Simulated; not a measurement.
**RbBrF4 (layers cut from the bulk crystal): the gap up the ladder of methods**

Wanted: a ladder of band gaps for RbBrF4 (layers cut from the bulk crystal), from density functionals to G0W0.

Program: an electronic-structure code. Level of theory: density functionals, hybrids and G0W0, plane waves, PAW. Results are calculated unless marked as measured.

### Step 1. The starting structure

The cell holds 12 atoms: 8 F, 2 Rb and 2 Br. Cell: a = 7.157 Å, b = 7.157 Å, c = 28.500 Å, α = 90.0°, β = 90.0°, γ = 90.0°. It derives from RbBrF4. Vacuum lies along c.

The structure was relaxed with PBE-D3(BJ). The runs that relaxed it are not among those shown. The default PAW set here is soft_2. Its files were made with PBE. The Coulomb interaction is cut off across the vacuum.

### Step 2. PBE on the 2×2×1 mesh

Levels along a band path and on the mesh show where this functional puts the band edges.

This step: DFT, PBE, plane waves, PAW.

The input, input.yaml:

```yaml
crystal:
  lattice:
    - [7.1571801264, 0.0, 0.0]
    - [0.0, 7.1571801264, 0.0]
    - [0.0, 0.0, 28.5]
  atoms:
    - { symbol: F, position: [0.9767126762, 0.2443116762, 0.45385248] }
    - { symbol: F, position: [0.7556883238, 0.7443116762, 0.45385248] }
    - { symbol: F, position: [0.2556883238, 0.5232873238, 0.45385248] }
    - { symbol: F, position: [0.4767126762, 0.0232873238, 0.45385248] }
    - { symbol: Rb, position: [0.1162005, 0.8837995, 0.5] }
    - { symbol: Rb, position: [0.6162005, 0.3837995, 0.5] }
    - { symbol: Br, position: [0.1162005, 0.3837995, 0.5] }
    - { symbol: Br, position: [0.6162005, 0.8837995, 0.5] }
    - { symbol: F, position: [0.2556883238, 0.5232873238, 0.54614752] }
    - { symbol: F, position: [0.4767126762, 0.0232873238, 0.54614752] }
    - { symbol: F, position: [0.7556883238, 0.7443116762, 0.54614752] }
    - { symbol: F, position: [0.9767126762, 0.2443116762, 0.54614752] }
  periodic: [true, true, false]
kpoints:
  mp_grid: { grid: [2, 2, 1] }
  band_path:
    path: [[0, 0, 0], [0.5, 0, 0], [0.5, 0.5, 0], [0, 0.5, 0], [0, 0, 0]]
    npoints: 10
hamiltonian:
  xc: pbe
scf:
  occupations: { method: fermi_dirac, width: 0.02 }
  n_extra_bands: 8
output:
  eigenvalues: true
  forces: true
  stress: true
  write_density: true
  write_potential: true
  elf: true
  volumetric_format: npy
```

Launch:

```bash
$ dft run input.yaml --threads 4 --pin off --max-ram 17510MiB --backend cpu --events-out ev --progress --plain --runs-dir out
```

Numbers of over 12 decimals in the logs are rounded to 6 here.

What it wrote:

```text
scf.n_extra_bands = 8 over 44 filled bands (N_el = 88.0): the run solves 52 bands
Engine: dft, aarch64-unknown-linux-gnu
Pseudopotentials: kind: paw
Pseudopotential: F, paw, valence charge 7, recommended cutoff 420 eV (normal), F.paw
Pseudopotential: Rb, paw, valence charge 9, recommended cutoff 420 eV (normal), Rb.paw
Pseudopotential: Br, paw, valence charge 7, recommended cutoff 420 eV (normal), Br.paw
Functional definition: PBE
  parameter kappa = 0.804
  parameter beta = 0.066725
  exchange = pbe_x(kappa = kappa, mu = beta*pi^2/3)
  correlation = pbe_c(beta = beta)
Crystal: 12 atoms, lattice volume = 1459.919 Å³
Basis set: ecut = 420 eV, 28459 PW (Γ), exchange–correlation on 96×96×384 points (8 copies of the dense FFT grid, shifted against one another)
Bands: 52, of which v1, the nominal top of the filled ones, is band 44 counted from 1 (43 counted from 0)
Symmetry: 16 space group operations
Space group: P4/mbm (ITA 127), of the structure as read, at distance tolerance 1.1e-4 Å
k-points: 3 of 4
Non-local potential: F, projectors of the file, l = 0: 2, l = 1: 2, l = 2: 1
Non-local potential: Rb, projectors of the file, l = 0: 3, l = 1: 2, l = 2: 2
Non-local potential: Br, projectors of the file, l = 0: 2, l = 1: 2, l = 2: 2
PAW form: soft (Blöchl's): semilocal exchange-correlation on the pseudo side does not see the compensation charge
PAW one-centre angular grid: F, 110 points (default); XC on 64 Gauss nodes
PAW one-centre angular grid: Rb, 110 points (default); XC on 64 Gauss nodes
PAW one-centre angular grid: Br, 110 points (default); XC on 64 Gauss nodes
Initial density: superposition of atomic densities (neutral atoms: chi_scale 0, normalization atom), corrected by the library's trained network
Initial wavefunctions: pseudopotential atomic-orbital guess
Functional: x = pbe(κ = 0.804, μ = 0.219515), c = pbe(β = 0.066725)
SCF iter   1: F=—  HF=-18564.832193 eV  |F-HF|=—  |Δ(HF+E_count)|=         —  Δρ=7.04e-4  dr2=9.56e-3  ethr=1.77e-3  ⟨swp⟩=15.0  Hψ=888  notcnv=0
preconditioner: auto → Resta (q_TF=auto, 1.708 Å⁻¹)  ε∞=1.6  [insulator: Δε(μ)=3.550 eV  Ē_g=10.170 eV  σ=0.020 eV  W_gap=1.00  n_scr=110 (ndim 8)  ℏωp=8.0 eV  f_vac=0.820  D(μ)=0.00/eV (n_scr^D=0)  ε∞_Penn≈1.6  vacuum switching on, ρ_ref=7.5e-3 e/Å³]
SCF iter   2: F=—  HF=-18564.835527 eV  |F-HF|=—  |Δ(HF+E_count)|=   3.33e-3  Δρ=4.86e-4  dr2=2.58e-3  ethr=1.09e-5  ⟨swp⟩=3.3  Hψ=410  notcnv=0  defer=12
SCF iter   3: F=—  HF=-18564.836404 eV  |F-HF|=—  |Δ(HF+E_count)|=   8.76e-4  Δρ=1.88e-4  dr2=7.48e-4  ethr=2.94e-6  ⟨swp⟩=3.0  Hψ=320  notcnv=0  defer=12
SCF iter   4: F=—  HF=-18564.837658 eV  |F-HF|=—  |Δ(HF+E_count)|=   1.25e-3  Δρ=3.15e-5  dr2=1.39e-5  ethr=8.50e-7  ⟨swp⟩=2.7  Hψ=275  notcnv=0  defer=12
SCF iter   5: F=—  HF=-18564.838575 eV  |F-HF|=—  |Δ(HF+E_count)|=   9.17e-4  Δρ=1.19e-5  dr2=1.22e-6  ethr=1.58e-8  ⟨swp⟩=2.3  Hψ=296  notcnv=0  defer=12
SCF iter   6: F=-18564.838585 eV  HF=-18564.838585 eV  |F-HF|=1.02e-7  |Δ(HF+E_count)|=   1.01e-5  Δρ=2.60e-6  dr2=5.16e-8  ethr=1.14e-10  ⟨swp⟩=25.0  Hψ=1809  notcnv=0
SCF 1 converged in 6 iterations: F = -18564.838585 eV  dr2 = 5.16e-8
[...]
NSCF: frozen V_eff on 41 k-points
WARN: The output density's exchange-correlation potential varies sharply where the density is thin. Do not read a vacuum level from v_tot or v_xc, or from such a field of the output density. On a cell that repeats whose density bears no net charge and no dipole along the vacuum's axis use v_es (v_loc + v_h of the components); under efield.dipole_correction with no amplitude use v_es + v_field, which holds any externa [...]
SCF converged after 6 iterations
Free energy (F): -18564.838585 eV
Harris-Foulkes:  -18564.838585 eV  (|F-HF|=1.02e-7)
Internal energy: -18564.838585 eV  (E = F + TS)
E sigma→0 (E₀):  -18564.838585 eV
Fermi energy:    -6.288610 eV
--- Per-component energies (eV) ---
  E_band       = -1439.535270
  E_kinetic    = 2283.851906
  E_local      = -86857.573901  (includes V_loc(G=0)·N_el)
  E_nonlocal   = 1073.669652
  E_hartree    = 41985.781764
  E_xc         = -1419.035540
  E_vxc        = -1288.068927  (∫ρ·V_xc dr)
  E_paw        = -11332.237490  (= ΣΔE_a)
  E_vpaw       = -623.010636  (= ΣTr[D̂ρ^β])
  E_aug_tail   = 0.016284  (compensation charges beyond the density's cutoff)
  E_ewald      = 35700.688740
  E_smearing   = -0.000000  (= −TS)
  E_closure    = -0.000000  (closes the sum)
  Σ components = -18564.838585   (vs F -18564.838585, Δ=0.00e0)
--- Forces (eV/Å), atoms counted from 1 ---
  atom   1  F      0.00574008     0.00574008    -0.00345512
  atom   2  F     -0.00574008     0.00574008    -0.00345512
  atom   3  F     -0.00574008    -0.00574008    -0.00345512
  atom   4  F      0.00574008    -0.00574008    -0.00345512
  atom   5  Rb     0.00000000    -0.00000000     0.00000000
  atom   6  Rb     0.00000000    -0.00000000     0.00000000
  atom   7  Br    -0.00000000     0.00000000     0.00000000
  atom   8  Br    -0.00000000     0.00000000     0.00000000
  atom   9  F     -0.00574008    -0.00574008     0.00345512
  atom  10  F      0.00574008    -0.00574008     0.00345512
  atom  11  F     -0.00574008     0.00574008     0.00345512
  atom  12  F      0.00574008     0.00574008     0.00345512
  max |Σ_I F_I| component: 2.60e-18 eV/Å
--- 2D stress c σ (N/m, compression-positive) ---
        0.208937       0.000000       0.000000
        0.000000       0.208937       0.000000
        0.000000       0.000000       0.000000
  P = ½ c Tr σ = 0.2089 N/m
--- Band table (eV) ---
  k-point 0: bands = [... 40 lower, -9.3378, -9.2133, -8.0800, -8.0800, -4.5254, -4.1707, -3.8888, -3.8888, ... 4 higher]
  k-point 1: bands = [... 40 lower, -9.2594, -9.2594, -8.0977, -8.0977, -4.3611, -4.3611, -3.9438, -3.9438, ... 4 higher]
  k-point 2: bands = [... 40 lower, -9.2584, -9.2584, -8.1096, -8.1096, -4.3741, -4.3741, -3.9832, -3.9832, ... 4 higher]
  ° read free of the cell's end (the report's vacuum.weakly_bound_levels)
```

It took 26 s on 4 threads of Arm Neoverse V1, shared host; peak memory 2.7 GiB; 100 s of CPU time.

Numbers from this step:

```yaml
filled_bands: 44
gap: 3.555 eV
valence_top_at: Γ
conduction_bottom_at: Γ
least_direct_gap: 3.555 eV
cell_height: 28.50 Å
thickness_between_outer_atoms: 2.630 Å
ionisation_potential_top_face: 8.080 eV
electron_affinity_top_face: 4.525 eV
```

Over mesh and path the gap is 3.555 eV, direct, at k = Γ. The program's warnings for this run: xc potential rough in thin density.

### Step 3. PBE+SOC on the 2×2×1 mesh

This run has two-component orbitals with spin-orbit coupling.

This step: DFT, PBE with spin-orbit coupling, plane waves, PAW.

input.yaml: that of step 2 with these lines changed.

```diff
@@ -22,4 +22,4 @@
   band_path:
-    path: [[0, 0, 0], [0.5, 0, 0], [0.5, 0.5, 0], [0, 0.5, 0], [0, 0, 0]]
-    npoints: 10
+    path: [[0.0, 0.0, 0.0], [0.5, 0.0, 0.0], [0.5, 0.5, 0.0], [0.0, 0.5, 0.0]]
+    npoints: 1
 hamiltonian:
@@ -27,4 +27,7 @@
 scf:
-  occupations: { method: fermi_dirac, width: 0.02 }
-  n_extra_bands: 8
+  occupations: { method: fixed }
+  n_extra_bands: 16
+magnetization:
+  noncollinear: true
+  spin_orbit: true
 output:
@@ -33,5 +36 @@
   stress: true
-  write_density: true
-  write_potential: true
-  elf: true
-  volumetric_format: npy
```

What it wrote:

```text
[...]
non-collinear run that drives no moment, with spin-orbit: no starting moment large enough to seed its density (crystal.atoms[].spin), no starting occupations that ask for one, no magnetisation constraint and no magnetic field, so the semilocal B_xc is pinned to zero
Crystal: 12 atoms, lattice volume = 1459.919 Å³
Basis set: ecut = 420 eV, 28459 PW (Γ), exchange–correlation on 96×96×384 points (8 copies of the dense FFT grid, shifted against one another)
Bands: 104, of which v1, the nominal top of the filled ones, is band 88 counted from 1 (87 counted from 0)
Symmetry: 16 space group operations + 16 with time reversal
[...]
k-points: 3 of 4
Projection manifold: j_resolved (fully-relativistic pseudo-atomic orbitals)
[...]
atom   7  Br    -0.00000000    -0.00000000     0.00000000
  atom   8  Br    -0.00000000    -0.00000000     0.00000000
  atom   9  F      0.00027657     0.00027657     0.00992045
  atom  10  F     -0.00027657     0.00027657     0.00992045
  atom  11  F      0.00027657    -0.00027657     0.00992045
  atom  12  F     -0.00027657    -0.00027657     0.00992045
  max |Σ_I F_I| component: 1.73e-18 eV/Å
--- 2D stress c σ (N/m, compression-positive) ---
        0.224432       0.000000       0.000000
        0.000000       0.224432       0.000000
        0.000000       0.000000       0.000000
  P = ½ c Tr σ = 0.2244 N/m
--- Band table (eV) ---
  k-point 0: bands = [... 84 lower, -8.0893, -8.0893, -8.0854, -8.0854, -4.5485, -4.5485, -4.2198, -4.2198, ... 12 higher]
  k-point 1: bands = [... 84 lower, -8.1051, -8.1051, -8.1051, -8.1051, -4.3956, -4.3956, -4.3956, -4.3956, ... 12 higher]
  k-point 2: bands = [... 84 lower, -8.1169, -8.1169, -8.1169, -8.1169, -4.4101, -4.4101, -4.4101, -4.4101, ... 12 higher]
  ° read free of the cell's end (the report's vacuum.weakly_bound_levels)
[key lines of the parts left out:]
SCF converged after 8 iterations
Magnetization: |M| = 0.0000 μB,  M = (+0.0000, +0.0000, +0.0000) μB
Free energy (F): -18566.618533 eV
Fermi energy:    -8.085379 eV
```

Wall time 91 s (4 threads); peak memory 5.9 GiB.

Numbers from this step:

| Item | Value |
| --- | --- |
| gap | 3.537 eV |
| valence top at | Γ |
| conduction bottom at | Γ |
| least direct gap | 3.537 eV |
| cell height | 28.50 Å |
| thickness between outer atoms | 2.630 Å |
| ionisation potential (top face) | 8.085 eV |
| electron affinity (top face) | 4.548 eV |

Over mesh and listed points the gap is 3.537 eV, direct, at k = Γ. PBE+SOC against PBE: 3.537 − 3.555 = −0.018 eV, with the same mesh, set of files (read in its fully relativistic form for the spin-orbit run) and cutoff, and both edges at the same k points. The spin-orbit run sees mesh and listed points alone, so its gap is an upper bound: the coupling can move an edge off these points, and the change over the zone, its sign included where it is small, is not known.

### Step 4. HSE06 on the 2×2×1 mesh

HSE06 mixes in a quarter of exact exchange at short range.

This step: DFT, HSE06, plane waves, PAW.

input.yaml: that of step 3 with these lines changed.

```diff
@@ -25,12 +25,7 @@
 hamiltonian:
-  xc: pbe
+  xc: hse06
 scf:
   occupations: { method: fixed }
-  n_extra_bands: 16
-magnetization:
-  noncollinear: true
-  spin_orbit: true
+  n_extra_bands: 8
 output:
   eigenvalues: true
-  forces: true
-  stress: true
```

What it wrote:

```text
[...]
davidson cushion auto → on  (no smearing: the cushion is to keep the highest requested band from converging to the state above it; pin scf.eigensolver.cushion to override)
Crystal: 12 atoms, lattice volume = 1459.919 Å³
Basis set: ecut = 420 eV, 28459 PW (Γ)
Bands: 52, of which v1, the nominal top of the filled ones, is band 44 counted from 1 (43 counted from 0)
[... 1 set-up line left out ...]
[...]
k-points: 3 of 4
[...]
E sigma→0 (E₀):  -18569.910241 eV
Fermi energy:    -9.514815 eV
[...]
--- Band table (eV) ---
  k-point 0: bands = [... 40 lower, -10.3561, -10.2260, -9.5148, -9.5148, -4.1604, -3.7553, -3.4585, -3.4585, ... 4 higher]
  k-point 1: bands = [... 40 lower, -10.2793, -10.2793, -9.5293, -9.5293, -3.9729, -3.9729, -3.5239, -3.5239, ... 4 higher]
  k-point 2: bands = [... 40 lower, -10.2759, -10.2759, -9.5404, -9.5404, -3.9855, -3.9855, -3.5692, -3.5692, ... 4 higher]
  the weakly bound empty levels are not read free of the cell's end (exact_exchange)
[key lines of the parts left out:]
Free energy (F): -18569.910241 eV
```

The job ended after 8.1 min (4 threads; peak memory 3.6 GiB; 32 min of CPU time).

This step gave:

```yaml
gap: 5.354 eV
valence_top_at: Γ
conduction_bottom_at: Γ
least_direct_gap: 5.354 eV
ionisation_potential_top_face: 9.515 eV
electron_affinity_top_face: 4.160 eV
exact_exchange_fraction: 0.25
```

Over mesh and listed points the gap is 5.354 eV, direct, at k = Γ. HSE06 against PBE: 5.354 − 3.555 = +1.799 eV, with the same mesh, files and cutoff, and both edges at the same k points.

### Step 5. G0W0@PBE, 2×2×1 mesh, 1000 empty bands, screening to 45 eV

G0W0 replaces the xc potential by a self-energy built once from the orbitals of the start. Levels are corrected in the window of bands that the input names, at points of the mesh.

This step: G0W0 on PBE, plane waves, PAW.

input.yaml: that of step 4 with these lines changed.

```diff
@@ -21,11 +21,12 @@
   mp_grid: { grid: [2, 2, 1] }
-  band_path:
-    path: [[0.0, 0.0, 0.0], [0.5, 0.0, 0.0], [0.5, 0.5, 0.0], [0.0, 0.5, 0.0]]
-    npoints: 1
 hamiltonian:
-  xc: hse06
+  xc: pbe
 scf:
   occupations: { method: fixed }
-  n_extra_bands: 8
-output:
-  eigenvalues: true
+  convergence: { dr2_threshold: 1.0e-10 }
+gw:
+  n_empty_bands: 1000
+  ecut_chi: 45.0
+  qp_bands: [v4, c4]
+  qp_kpoints: band_edges
+  screening: { model: contour_deformation }
```

What it wrote:

```text
[...]
Crystal: 12 atoms, lattice volume = 1459.919 Å³
Basis set: ecut = 420 eV, 28459 PW (Γ)
Bands: 56, of which v1, the nominal top of the filled ones, is band 44 counted from 1 (43 counted from 0)
[... 1 set-up line left out ...]
[...]
k-points: 3 of 4
[...]
2    44     -8.1095   -26.8723     3.5843   -20.8759  0.8215   -10.5968   -10.5216  root *
     2    45     -4.3740   -16.5990    -1.6516   -21.0685  0.8441    -1.5007    -1.5560  root *
     2    46     -4.3740   -16.5990    -1.6516   -21.0685  0.8441    -1.5007    -1.5560  root *
     2    47     -3.9831   -16.6038    -1.7199   -21.1536  0.8460    -1.0910    -1.1532  root *
     2    48     -3.9831   -16.6038    -1.7199   -21.1536  0.8460    -1.0910    -1.1532  root *
[key lines of the parts left out:]
SCF converged after 8 iterations
Free energy (F): -18564.838969 eV
Fermi energy:    -8.079958 eV
```

Elapsed: 8.8 min, on 4 threads; peak memory 14 GiB; 34 min of CPU time.

Numbers from this step:

```
bands summed                                    : 1044
plane waves in the screening matrix             : 1003
G0W0 gap over the corrected points              : 8.701 eV
k of the valence top                            : 0, 0, 0
k of the conduction bottom                      : 0, 0, 0
starting gap on the mesh                        : 3.555 eV
Z at the valence top                            : 0.8212
Z at the conduction bottom                      : 0.8474
least direct G0W0 gap over the corrected points : 8.701 eV
```

Over all 3 irreducible mesh points the G0W0 gap is 8.701 eV, direct, at k = Γ. The PBE gap of this run on the mesh is 3.555 eV. The two states that bound the G0W0 gap lie that far apart at the start, so the correction of the gap is 8.701 − 3.555 = +5.146 eV. The program's warnings for this run: eigensolver not converged.

### Step 6. All levels together

Each gap is the least one over the points named; times are wall times on shared hosts, not benchmarks. A G0W0 time includes the run's own self-consistent start. Runs with listed points see these and the mesh alone, so an edge that moves elsewhere is missed. Rows marked * are further runs, not shown as steps, whose inputs differ from the G0W0 step on the same start in the columns given; solver thresholds can differ too. Rows marked ? have an edge level that the program doubts.

| level | mesh | files, cutoff | bands summed, screening | points | gap (eV) | valence top | conduction bottom | least direct gap (eV) | time |
| --- | --- | --- | --- | --- | --- | --- | --- | --- | --- |
| PBE | 2×2×1 | soft_2 PAW, 420 eV | - | mesh and path | 3.555 | Γ | Γ | 3.555 | 26 s |
| PBE+SOC | 2×2×1 | soft_2 PAW, 420 eV | - | mesh and listed points | 3.537 | Γ | Γ | 3.537 | 91 s |
| HSE06 | 2×2×1 | soft_2 PAW, 420 eV | - | mesh and listed points | 5.354 | Γ | Γ | 5.354 | 8.1 min |
| G0W0@PBE*? | 2×2×1 | soft_2 PAW, 420 eV | 458, 25 eV | all 3 irreducible mesh points | 9.087 | Γ | Γ | 9.087 | 1.8 min |
| G0W0@PBE | 2×2×1 | soft_2 PAW, 420 eV | 1044, 45 eV | all 3 irreducible mesh points | 8.701 | Γ | Γ | 8.701 | 8.8 min |

### Step 7. Outcome

- PBE, over mesh and path: 3.555 eV
- PBE+SOC, over mesh and listed points: 3.537 eV
- HSE06, over mesh and listed points: 5.354 eV
- G0W0@PBE (1044 bands, 2×2×1), over all 3 irreducible mesh points: 8.701 eV
- known limits: finite bands, screening cutoff and k mesh; no spin-orbit coupling in G0W0; screening cutoff under 40 eV in some runs

The rows run from 3.537 eV (PBE+SOC) to 9.087 eV (G0W0@PBE (458 bands, 2×2×1)). They differ in bands and screening cutoff of G0W0 and the points over which the gap was sought as well as in level, so only pairs that share these are like for like. PBE+SOC against PBE: 3.537 − 3.555 = −0.018 eV, with the same mesh, set of files (read in its fully relativistic form for the spin-orbit run) and cutoff, and both edges at the same k points. The spin-orbit run sees mesh and listed points alone, so its gap is an upper bound: the coupling can move an edge off these points, and the change over the zone, its sign included where it is small, is not known. HSE06 against PBE: 5.354 − 3.555 = +1.799 eV, with the same mesh, files and cutoff, and both edges at the same k points. G0W0@PBE (1044 bands, 2×2×1) moves the gap of its own start on the mesh by 8.701 − 3.555 = +5.146 eV, between the same two levels. Both edges that PBE shows over mesh and path lie at k points where levels were corrected. Levels at other points were not corrected, so a lower G0W0 gap elsewhere in the zone is not ruled out. What spin-orbit coupling does to the G0W0 levels was not computed, so no sum with the G0W0 gap is formed. For G0W0@PBE: from 458 bands and 25 eV to 1044 bands and 45 eV the gap moves by 8.701 − 9.087 = −0.386 eV; bands and screening cutoff rise together, so their parts are not told apart. Two runs can't test a law of convergence, so the limit is not known. For G0W0@PBE (1044 bands, 2×2×1): the program's warnings for this run: eigensolver not converged. The G0W0 runs are scalar-relativistic. No pair of G0W0 runs that differ in the mesh alone is shown (2×2×1 is a supercell whose nearest images lie 14 Å apart), so the error from the mesh is not known here. G0W0 is shown with one set of atomic data (soft_2 PAW), so the error from the files is not known here. A screening cutoff under 40 eV is crude: G0W0@PBE with 458 bands at 25 eV.

[Paths, hosts, dates, memory and timing lines, banners, echoed tables and standing remarks are left out of the program output.]

[Logs are printed without paths, hosts, clocks, repeated set-up lines and the standing remarks that a program may print on its own settings, such as how far it seeks lower states.]

[Runs of the session that timed out or met a known fault of the program may be left out.]

[Cells called generated may have been cut or substituted from an entry of the Crystallography Open Database or the Materials Project.]

[Hosts, paths, dates, database ids (printed as entryN), source tags and the programs' standing remarks are cut or masked in the printed files.]
